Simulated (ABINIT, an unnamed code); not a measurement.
# W (Tungsten): electron-phonon coupling, part 6 of 6

Wanted: the coupling constant λ of W (Tungsten) at ambient pressure.

ABINIT 10.8.3; DFT PBE, scalar-relativistic, plane waves, PseudoDojo norm-conserving pseudopotentials.

So far, electron-phonon coupling constant: step 10 (electron-phonon sums) 0.291; step 11 (integration Gaussian, broadening 0.005 Ha) 0.260; step 12 (integration Gaussian, broadening 0.01 Ha) 0.388. Also logarithmic mean frequency weighted by the coupling (K): step 10 219; step 11 220; step 12 219.

### 14. Cross-check with the unnamed code

A second program on the same cell, potentials, cutoff and meshes tests the implementation of the phonon response, not its convergence. Its couplings are summed in its own way.

This step: DFT PBE, scalar-relativistic, plane waves, PseudoDojo norm-conserving pseudopotentials (unnamed code).

File input.yaml:

```yaml
crystal:
  lattice:
    - [-1.5921162351, 1.5921162351, 1.5921162351]
    - [1.5921162351, -1.5921162351, 1.5921162351]
    - [1.5921162351, 1.5921162351, -1.5921162351]
  atoms:
    - { symbol: W, position: [0.0, 0.0, 0.0] }
kpoints:
  mp_grid: { grid: [12, 12, 12] }
hamiltonian:
  xc: pbe
  pseudopotentials: { kind: nc, accuracy: standard }
scf:
  occupations: { method: gaussian, width: 0.27211 }
output:
  eigenvalues: true
basis:
  ecutwfc: 843.553
phonons:
  method: dfpt
  qmesh: [6, 6, 6]
  temperatures: { t_max: 1000, t_step: 50 }
  qpath:
    path:
      - [[0.0, 0.0, 0.0], [0.5, -0.5, 0.5], [0.0, 0.0, 0.5], [0.0, 0.0, 0.0], [0.25, 0.25, 0.25], [0.5, -0.5, 0.5]]
      - [[0.25, 0.25, 0.25], [0.0, 0.0, 0.5]]
    npoints: 10
  electrical_resistivity: { temperatures: [77, 300], mesh: [24, 24, 24] }
```

The run is started by

```
dft run input.yaml --threads 16 --pin off --max-ram 32768MiB --backend cpu --events-out ev --progress --plain --runs-dir out
```

Numbers of over 12 decimals in the logs are rounded to 6 here.

The program printed:

```text
Warning: basis.ecutwfc = 843.553 eV is below the records' recommended 1006.821291 eV, and the density's cutoff is lower with it unless basis.ecutrho_ratio is high enough to keep the records' density cutoff: compare with a run at a higher cutoff
Engine: dft, aarch64-unknown-linux-gnu
Pseudopotentials: kind: nc
Pseudopotential: W, nc, valence charge 14, recommended cutoff 1006.821291 eV (normal), W.nc.paw (PseudoDojo's, or run here from an input of PseudoDojo's; its table is named by hamiltonian.pseudopotentials.accuracy)
Functional definition: PBE
  parameter kappa = 0.804
  parameter beta = 0.066725
  exchange = pbe_x(kappa = kappa, mu = beta*pi^2/3)
  correlation = pbe_c(beta = beta)
Crystal: 1 atoms, lattice volume = 16.143 Å³
Basis set: ecut = 843.553 eV, 935 PW (Γ), exchange–correlation on 54×54×54 points (8 copies of the dense FFT grid, shifted against one another)
Bands: 11, of which v1, the nominal top of the filled ones, is band 7 counted from 1 (6 counted from 0)
Symmetry: 48 space group operations
k-points: 72 of 1728
Non-local potential: W, projectors of the file, l = 0: 2, l = 1: 2, l = 2: 2, l = 3: 2
Initial density: superposition of atomic densities (chi_scale 0.1, normalization cell)
Initial wavefunctions: pseudopotential atomic-orbital guess
Functional: x = pbe(κ = 0.804, μ = 0.219515), c = pbe(β = 0.066725)
SCF iter   1: F=—  HF=-2064.254340 eV  |F-HF|=—  |Δ(HF+E_count)|=         —  Δρ=6.40e-2  dr2=5.42e-1  ethr=3.10e-3  ⟨swp⟩=6.0  Hψ=5591  notcnv=0
preconditioner: auto → none  [metal: Δε(μ)=0.033 eV  Ē_g=9.077 eV  σ=0.272 eV  W_gap=0.07  n_scr=0 (ndim 8)  ℏωp=22.6 eV  f_vac=0.000  D(μ)=0.37/eV (n_scr^D=0)]
SCF iter   2: F=—  HF=-2064.075122 eV  |F-HF|=—  |Δ(HF+E_count)|=   1.79e-1  Δρ=2.44e-2  dr2=3.81e-2  ethr=3.10e-3  ⟨swp⟩=2.8  Hψ=1966  notcnv=0  defer=6
SCF iter   3: F=—  HF=-2064.072562 eV  |F-HF|=—  |Δ(HF+E_count)|=   2.56e-3  Δρ=7.36e-3  dr2=2.57e-3  ethr=2.72e-4  ⟨swp⟩=1.9  Hψ=975  notcnv=0  defer=6
SCF iter   4: F=—  HF=-2064.072908 eV  |F-HF|=—  |Δ(HF+E_count)|=   3.46e-4  Δρ=2.78e-4  dr2=2.31e-6  ethr=1.84e-5  ⟨swp⟩=1.0  Hψ=786  notcnv=0  defer=6
SCF iter   5: F=—  HF=-2064.072929 eV  |F-HF|=—  |Δ(HF+E_count)|=   2.04e-5  Δρ=1.37e-4  dr2=3.53e-7  ethr=1.65e-8  ⟨swp⟩=3.2  Hψ=1692  notcnv=0  defer=6
SCF iter   6: F=—  HF=-2064.072929 eV  |F-HF|=—  |Δ(HF+E_count)|=   3.54e-7  Δρ=4.29e-5  dr2=5.57e-8  ethr=2.52e-9  ⟨swp⟩=2.0  Hψ=1177  notcnv=0  defer=6
SCF iter   7: F=—  HF=-2064.072929 eV  |F-HF|=—  |Δ(HF+E_count)|=   1.91e-8  Δρ=1.35e-5  dr2=4.77e-9  ethr=3.98e-10  ⟨swp⟩=2.2  Hψ=1216  notcnv=0  defer=6
SCF iter   8: F=—  HF=-2064.072929 eV  |F-HF|=—  |Δ(HF+E_count)|=   1.73e-9  Δρ=1.57e-6  dr2=7.04e-11  ethr=3.40e-11  ⟨swp⟩=2.6  Hψ=1304  notcnv=0  defer=6
SCF iter   9: F=-2064.072929 eV  HF=-2064.072929 eV  |F-HF|=0.00e0  |Δ(HF+E_count)|=  2.64e-11  Δρ=5.67e-8  dr2=1.55e-13  ethr=1.00e-12  ⟨swp⟩=8.2  Hψ=4679  notcnv=0
SCF 1 converged in 9 iterations: F = -2064.072929 eV  dr2 = 1.55e-13
NSCF: frozen V_eff on 72 k-points
WARN: eigensolver did not converge in 15 slots of this pass, the one above among them; of largest residual over every band (k=1): 1 band(s) unlocked (lowest unlocked band 10, counted from 0; max residual 8.36e-3 eV among the unlocked bands, 8.36e-3 eV over every band); of lowest unlocked band (k=1): band 10
NSCF: frozen V_eff on 163 k-points
DFPT response loops at q = (0, 0, 0) (fractional): preconditioner auto → Kerker (q_TF=auto, 2.664 Å⁻¹) (partly filled bands, converged f_vac=0.000); β = 1.00, the filter's whole step (`scf.mixing.beta` (0.50) is not read by the response loops under this deck's `scf.mixing.preconditioner`; to damp them name `kerker` or `kerker_dos`, under which they read `scf.mixing.beta`, and type it under 1.00, their step now; both keys bind the ground state too); Broyden in place of MSR1
NSCF: frozen V_eff on 1872 k-points
DFPT response loops at q = (0, 0, 0.166667) (fractional): mixed as the last ones told, above
NSCF: frozen V_eff on 1872 k-points
DFPT response loops at q = (0, 0, 0.333333) (fractional): mixed as the last ones told, above
NSCF: frozen V_eff on 952 k-points
DFPT response loops at q = (0, 0, -0.5) (fractional): mixed as the last ones told, above
NSCF: frozen V_eff on 3456 k-points
DFPT response loops at q = (0, 0.166667, 0.166667) (fractional): mixed as the last ones told, above
NSCF: frozen V_eff on 3456 k-points
DFPT response loops at q = (0, 0.166667, 0.333333) (fractional): mixed as the last ones told, above
NSCF: frozen V_eff on 1872 k-points
DFPT response loops at q = (0, 0.333333, 0.333333) (fractional): mixed as the last ones told, above
NSCF: frozen V_eff on 1872 k-points
DFPT response loops at q = (0.166667, 0.166667, 0.166667) (fractional): mixed as the last ones told, above
NSCF: frozen V_eff on 1752 k-points
DFPT response loops at q = (0.166667, 0.166667, 0.333333) (fractional): mixed as the last ones told, above
NSCF: frozen V_eff on 1020 k-points
DFPT response loops at q = (0.166667, 0.166667, -0.166667) (fractional): mixed as the last ones told, above
NSCF: frozen V_eff on 1872 k-points
DFPT response loops at q = (0.166667, 0.333333, -0.333333) (fractional): mixed as the last ones told, above
NSCF: frozen V_eff on 1872 k-points
DFPT response loops at q = (0.166667, -0.5, -0.5) (fractional): mixed as the last ones told, above
NSCF: frozen V_eff on 3456 k-points
DFPT response loops at q = (0.166667, -0.5, -0.333333) (fractional): mixed as the last ones told, above
NSCF: frozen V_eff on 1020 k-points
DFPT response loops at q = (0.333333, 0.333333, -0.333333) (fractional): mixed as the last ones told, above
NSCF: frozen V_eff on 1872 k-points
DFPT response loops at q = (0.333333, -0.5, -0.5) (fractional): mixed as the last ones told, above
NSCF: frozen V_eff on 326 k-points
DFPT response loops at q = (-0.5, -0.5, -0.5) (fractional): mixed as the last ones told, above
SCF iter   1: F=—  HF=-2064.254340 eV  |F-HF|=—  |Δ(HF+E_count)|=         —  Δρ=6.40e-2  dr2=5.42e-1  ethr=3.10e-3  ⟨swp⟩=6.0  Hψ=5591  notcnv=0
SCF iter   2: F=—  HF=-2064.075122 eV  |F-HF|=—  |Δ(HF+E_count)|=   1.79e-1  Δρ=2.44e-2  dr2=3.81e-2  ethr=3.10e-3  ⟨swp⟩=2.8  Hψ=1966  notcnv=0  defer=6
SCF iter   3: F=—  HF=-2064.072562 eV  |F-HF|=—  |Δ(HF+E_count)|=   2.56e-3  Δρ=7.36e-3  dr2=2.57e-3  ethr=2.72e-4  ⟨swp⟩=1.9  Hψ=975  notcnv=0  defer=6
SCF iter   4: F=—  HF=-2064.072908 eV  |F-HF|=—  |Δ(HF+E_count)|=   3.46e-4  Δρ=2.78e-4  dr2=2.31e-6  ethr=1.84e-5  ⟨swp⟩=1.0  Hψ=786  notcnv=0  defer=6
[...]
E_ewald      = -1612.809320
  E_smearing   = -0.017806  (= −TS)
  E_closure    = -0.000000  (closes the sum)
  Σ components = -2064.072929   (vs F -2064.072929, Δ=0.00e0)
--- Band table (eV; the first three rows and the last of 72) ---
  k-point 0: bands = [... 3 lower, -15.7162, 12.5438, 20.8804, 20.8804, 20.8804, 24.2961, 24.2961, 36.5383]
  k-point 1: bands = [... 3 lower, -15.7166, 12.8702, 20.6860, 20.8310, 21.1976, 24.0058, 24.3013, 36.8027]
  k-point 2: bands = [... 3 lower, -15.7177, 13.7653, 20.1964, 20.5862, 22.1252, 23.6194, 24.3469, 37.2356]
  k-point 71: bands = [... 3 lower, -16.5667, 16.3977, 16.3977, 27.1153, 27.1153, 27.1153, 30.1718, 30.1718]
--- Phonons (Γ-DFPT): 1 representative perturbation + reference (Σ response iterations 4) ---
  ASR residual: 1.029e-4 → 0.000e0 eV/Å²; symmetrization residual: 4.066e-20 eV/Å²
  ASR residual per site (eV/Å²): 1.03e-4
  Γ frequencies (cm⁻¹): 0.00 0.00 0.00
--- Phonons (arbitrary-q DFPT): 16 irreducible q on the 6×6×6 mesh ---
  q = [0.0000, 0.0000, 0.0000] (star 1, of the zone-centre solve; hermiticity 3.19e-24, symmetrization 1.05e-15): -0.00 -0.00 -0.00
  q = [0.0000, 0.0000, 0.1667] (star 12, 2 solved perturbations in 1446 linear systems a pass and spin channel, the states on 936 of 1728 k-point pairs; hermiticity 9.20e-14, symmetrization 2.52e-13, the responses' own estimated error 2.7e-7 eV/Å²): 66.72 68.91 117.39
  q = [0.0000, 0.0000, 0.3333] (star 12, 2 solved perturbations in 1446 linear systems a pass and spin channel, the states on 936 of 1728 k-point pairs; hermiticity 2.88e-14, symmetrization 7.98e-14): 122.31 123.16 188.55
  q = [0.0000, 0.0000, -0.5000] (star 6, 2 solved perturbations in 756 linear systems a pass and spin channel, the states on 476 of 1728 k-point pairs; hermiticity 1.87e-14, symmetrization 7.40e-14): 124.76 147.06 216.51
  q = [0.0000, 0.1667, 0.1667] (star 24, 2 solved perturbations in 2664 linear systems a pass and spin channel, the states on 1728 of 1728 k-point pairs; hermiticity 1.56e-9, symmetrization 5.81e-14): 111.46 118.40 170.38
  q = [0.0000, 0.1667, 0.3333] (star 48, 3 solved perturbations on 1728 of 1728 k-point pairs: no pair is spared here; hermiticity 2.61e-9, symmetrization 3.91e-16): 146.65 156.73 198.97
  q = [0.0000, 0.3333, 0.3333] (star 8, 1 solved perturbation on 936 of 1728 k-point pairs; hermiticity 3.16e-14, symmetrization 1.05e-13): 162.05 186.58 186.58
  q = [0.1667, 0.1667, 0.1667] (star 8, 1 solved perturbation on 936 of 1728 k-point pairs; hermiticity 8.14e-14, symmetrization 1.23e-13): 151.21 151.21 186.66
  q = [0.1667, 0.1667, 0.3333] (star 12, 2 solved perturbations in 1386 linear systems a pass and spin channel, the states on 876 of 1728 k-point pairs; hermiticity 1.98e-13, symmetrization 8.98e-14): 159.96 173.85 192.26
  q = [0.1667, 0.1667, -0.1667] (star 6, 2 solved perturbations in 804 linear systems a pass and spin channel, the states on 510 of 1728 k-point pairs; hermiticity 2.89e-14, symmetrization 1.35e-13): 93.46 93.46 158.14
  q = [0.1667, 0.3333, -0.3333] (star 24, 3 solved perturbations on 936 of 1728 k-point pairs; hermiticity 3.96e-9, symmetrization 5.03e-14): 133.31 137.19 198.82
  q = [0.1667, -0.5000, -0.5000] (star 12, 2 solved perturbations in 1446 linear systems a pass and spin channel, the states on 936 of 1728 k-point pairs; hermiticity 3.16e-14, symmetrization 6.97e-14): 140.61 170.72 207.88
  q = [0.1667, -0.5000, -0.3333] (star 24, 2 solved perturbations in 2664 linear systems a pass and spin channel, the states on 1728 of 1728 k-point pairs; hermiticity 9.85e-10, symmetrization 4.88e-14): 159.34 169.32 200.65
  q = [0.3333, 0.3333, -0.3333] (star 6, 2 solved perturbations in 804 linear systems a pass and spin channel, the states on 510 of 1728 k-point pairs; hermiticity 3.59e-14, symmetrization 4.52e-14): 146.97 146.97 209.64
  q = [0.3333, -0.5000, -0.5000] (star 12, 2 solved perturbations in 1446 linear systems a pass and spin channel, the states on 936 of 1728 k-point pairs; hermiticity 4.76e-14, symmetrization 5.59e-14): 158.47 183.18 186.34
  q = [-0.5000, -0.5000, -0.5000] (star 1, 1 solved perturbation on 163 of 1728 k-point pairs; hermiticity 1.54e-14, symmetrization 1.12e-13): 176.14 176.14 176.14
  sum rule: each row above includes the acoustic sum rule's correction from the zone centre's row sums; it moved no ω² by more than (0.39 cm⁻¹)²
  mesh force constants: q→R imaginary residual 0.00e0; ASR residual 1.029e-4 → 0.000e0 eV/Å²; symmetrization residual 2.132e-14 eV/Å²
  interpolated dispersion: 62 rows × 3 modes
  density of states and harmonic sums: on the 30×30×30 q-mesh, interpolated from the force constants of a 6×6×6 supercell (no non-analytic term)
  largest difference from the sums on the solved wave vectors: F 4.06e-3 eV, S 5.25e-6 and C_V 1.20e-6 eV/K
  zero-point energy: 0.029162 eV/cell   skipped modes (ω ≤ 0): 3   left out of the sums: 3.70e-5 of the cell's modes: C_V's classical limit lies that fraction below 3 k_B per atom; for a crystal, a wire or a layer, F and S can be off by more, and a phonons.interpolated_qmesh denser along its periods is the remedy for the sampling
--- Electrical resistivity: potentials and phonons of a 6×6×6 supercell ---
  scattering by harmonic phonons alone, with no dipole-dipole term; scattering by other electrons, impurities, surfaces and spin disorder is left out, and so is spin–orbit coupling
  the resistivity is that of a variational response, whose dependence on the energy is improved iteratively
  at the Fermi level of each mesh (of a tensor a third of its trace):
           mesh   spin    states/(eV spin)  plasma energy (eV)         λ      λ_tr    ħω_log (meV)
       24×24×24                     0.2189              7.3758    0.2927    0.2884          18.574
       12×12×12                     0.2329              7.3689    0.3124    0.3084          18.724
          6×6×6                     0.2038              6.6074    0.3062    0.2905          18.837
  resistivity on the deck's mesh, µΩ·cm:
     T (K)       trace/3  mesh converged            xx            yy            zz    lowest order   relaxation time
     77.00     6.9151e-1              no     6.9151e-1     6.9151e-1     6.9151e-1       8.4559e-1         7.4208e-1
    300.00      5.6987e0              no      5.6987e0      5.6987e0      5.6987e0        6.0610e0          5.9854e0
  mean free path at 77 K (of a tensor a third of its trace): 149 nm by what each carries, 123 by the Fermi surface alone
  Hall coefficient in a weak field at 77 K (a third of the trace): 1.358e-10 m³/C (as a tensor it moves by 3.4 % between the two finest meshes); by each state's relaxation time: 1.507e-10 m³/C; by a constant relaxation time: 3.458e-11 m³/C
  mean free path at 300 K (of a tensor a third of its trace): 16.8 nm by what each carries, 14.9 by the Fermi surface alone
  Hall coefficient in a weak field at 300 K (a third of the trace): 1.501e-10 m³/C (as a tensor it moves by 2.1 % between the two finest meshes); by each state's relaxation time: 1.535e-10 m³/C; by a constant relaxation time: 3.634e-11 m³/C
  the resistivity times a path that all electrons share, by the Fermi surface of the deck's mesh alone (a third of the trace): 8.498e-16 Ω·m²
  not converged in the mesh (λ; λ_tr; the resistivity at 77 K by 6.07 %; the resistivity at 300 K by 8.63 %): between neighbouring meshes, the two finest first, λ moves by 6.74 % and 1.97 %, λ_tr by 6.93 % and 5.79 % and the resistivity by up to 8.63 % and 20.40 %; an estimate, no bound, puts it up to 6.3e-7 % above the Boltzmann equation's exact value after up to 5 iterations (at most 30 are made, fewer where the estimate is under 1.0e-6 % of each spin channel's own resistivity)
  vibrations of 216 cells: unjudged by the run; compare a larger repeat
  the changes of the potential over all sites missed a rigid shift's by 0.00 % (the site terms' by 0.00 %)
  at the force constants' own smearing the fine mesh and the k-points of their solves give squared frequencies that differ by 8.1 % of the larger at the most, at (0.3333, -0.5, -0.5)
[key lines of the parts left out:]
SCF converged after 9 iterations
Free energy (F): -2064.072929 eV
Fermi energy:    22.004309 eV
```

Elapsed: 3.9 min, on 16 threads of Arm Neoverse V2, shared host; peak memory 8.8 GiB.

Numbers from this step:

- sum-rule residual before enforcement: 1.03e-4 eV/Å²
- mean frequency: 156.8 cm⁻¹
- Debye temperature (second moment): 298 K
- logarithmic mean frequency: 151.9 cm⁻¹
- electron-phonon coupling constant: 0.2927
- logarithmic mean frequency weighted by the coupling: 215.5 K
- lowest mode on the q mesh (acoustic ones at the zone centre apart): 66.72 cm⁻¹
- vibrational entropy at 300 K: 33.46 J/(mol atoms K)

Alpha^2 F against phonon energy; read off at these points:

```csv
phonon energy (meV),alpha^2 F
1.00,0
1.50,1.0e-4
2.00,2.0e-4
2.50,7.0e-4
3.00,9.2e-4
3.50,0.00130
4.00,0.00178
4.50,0.00216
5.00,0.00264
5.50,0.00312
6.00,0.00360
6.50,0.00418
7.00,0.00466
7.50,0.00524
8.00,0.00583
8.50,0.00649
9.00,0.00734
9.50,0.00846
10.00,0.00979
10.50,0.0112
11.00,0.0132
11.50,0.0156
12.00,0.0190
12.50,0.0235
13.00,0.0289
13.50,0.0356
14.00,0.0438
14.50,0.0537
15.00,0.0650
15.50,0.0793
16.00,0.131
16.50,0.231
17.00,0.272
17.50,0.293
18.00,0.327
18.50,0.344
19.00,0.347
19.50,0.348
20.00,0.350
20.20,0.370
20.50,0.346
21.00,0.226
21.50,0.244
22.00,0.131
22.50,0.115
23.00,0.121
23.50,0.176
24.00,0.229
24.50,0.250
25.00,0.320
25.31,0.471
25.50,0.174
26.00,0.0659
26.50,0.0316
```

### 15. Side by side: ABINIT PseudoDojo and the unnamed code, PseudoDojo

Worked out from the results:

* root-mean-square difference: 0.02 cm⁻¹
* largest difference: 0.04 cm⁻¹
* root-mean-square difference on the path: 0 cm⁻¹
* largest difference on the path: 0.1 cm⁻¹

The two runs side by side. Further quantities:

```csv
quantity,ABINIT PseudoDojo,"unnamed code, PseudoDojo"
λ,0.2907,0.293
ω_log (K),218.6,215.5
```

The interpolated bands of the two lie on top of each other.

At the solved wavevectors the largest difference (acoustic modes at Γ apart) is 0.02 % of the highest mode.

### 16. Outcome

* space group after relaxation: Im-3m
* volume per atom: 16.1 Å³
* q mesh: 6×6×6
* lowest mode on the q mesh (acoustic ones at the zone centre apart): 66.8 cm⁻¹
* zero-point energy per atom: 29.2 meV
* heat capacity at 300 K: 23.8 J/(mol atoms K)
* vibrational entropy at 300 K: 33.4 J/(mol atoms K)
* electron-phonon coupling constant: 0.291
* logarithmic mean frequency weighted by the coupling: 218.6 K
* density of states at the Fermi level: 0.396 states/eV/cell
* imaginary modes on the q mesh: none
* largest difference from the unnamed code, PseudoDojo: 0.04 cm⁻¹

These meshes don't fix the electron-phonon coupling of W (Tungsten): λ on the q mesh runs from 0.26 to 0.39 with the way of summing, weak coupling throughout. W (Tungsten) is dynamically stable on the 6×6×6 mesh; its spectrum reaches 217 cm⁻¹. λ is 0.29 by tetrahedra on the dense mesh and 0.29 by the unnamed code's sums without a broadening; neither is converged in the meshes. ABINIT PseudoDojo and the unnamed code, PseudoDojo agree to 0.04 cm⁻¹ (0.02 % of the highest mode compared) on all solved modes but the acoustic ones at Γ. These are harmonic frequencies at zero temperature: anharmonic shifts and linewidths and thermal expansion are left out. Spin-orbit coupling is left out, which can matter for the heavy elements here. In a metal the frequencies hang on the k mesh and the smearing, most of all near Kohn anomalies. The unnamed code warns that the cutoff lies 16 % under the one recommended for these files; agreement at one cutoff is not convergence.

[Host names and launcher messages were left out of these logs when they were recorded.]

[Logs are printed without paths, hosts, clocks, repeated set-up lines and the standing remarks that a program may print on its own settings, such as how far it seeks lower states.]

[Hosts, paths, dates, database ids (printed as entryN), source tags and the programs' standing remarks are cut or masked in the printed files.]
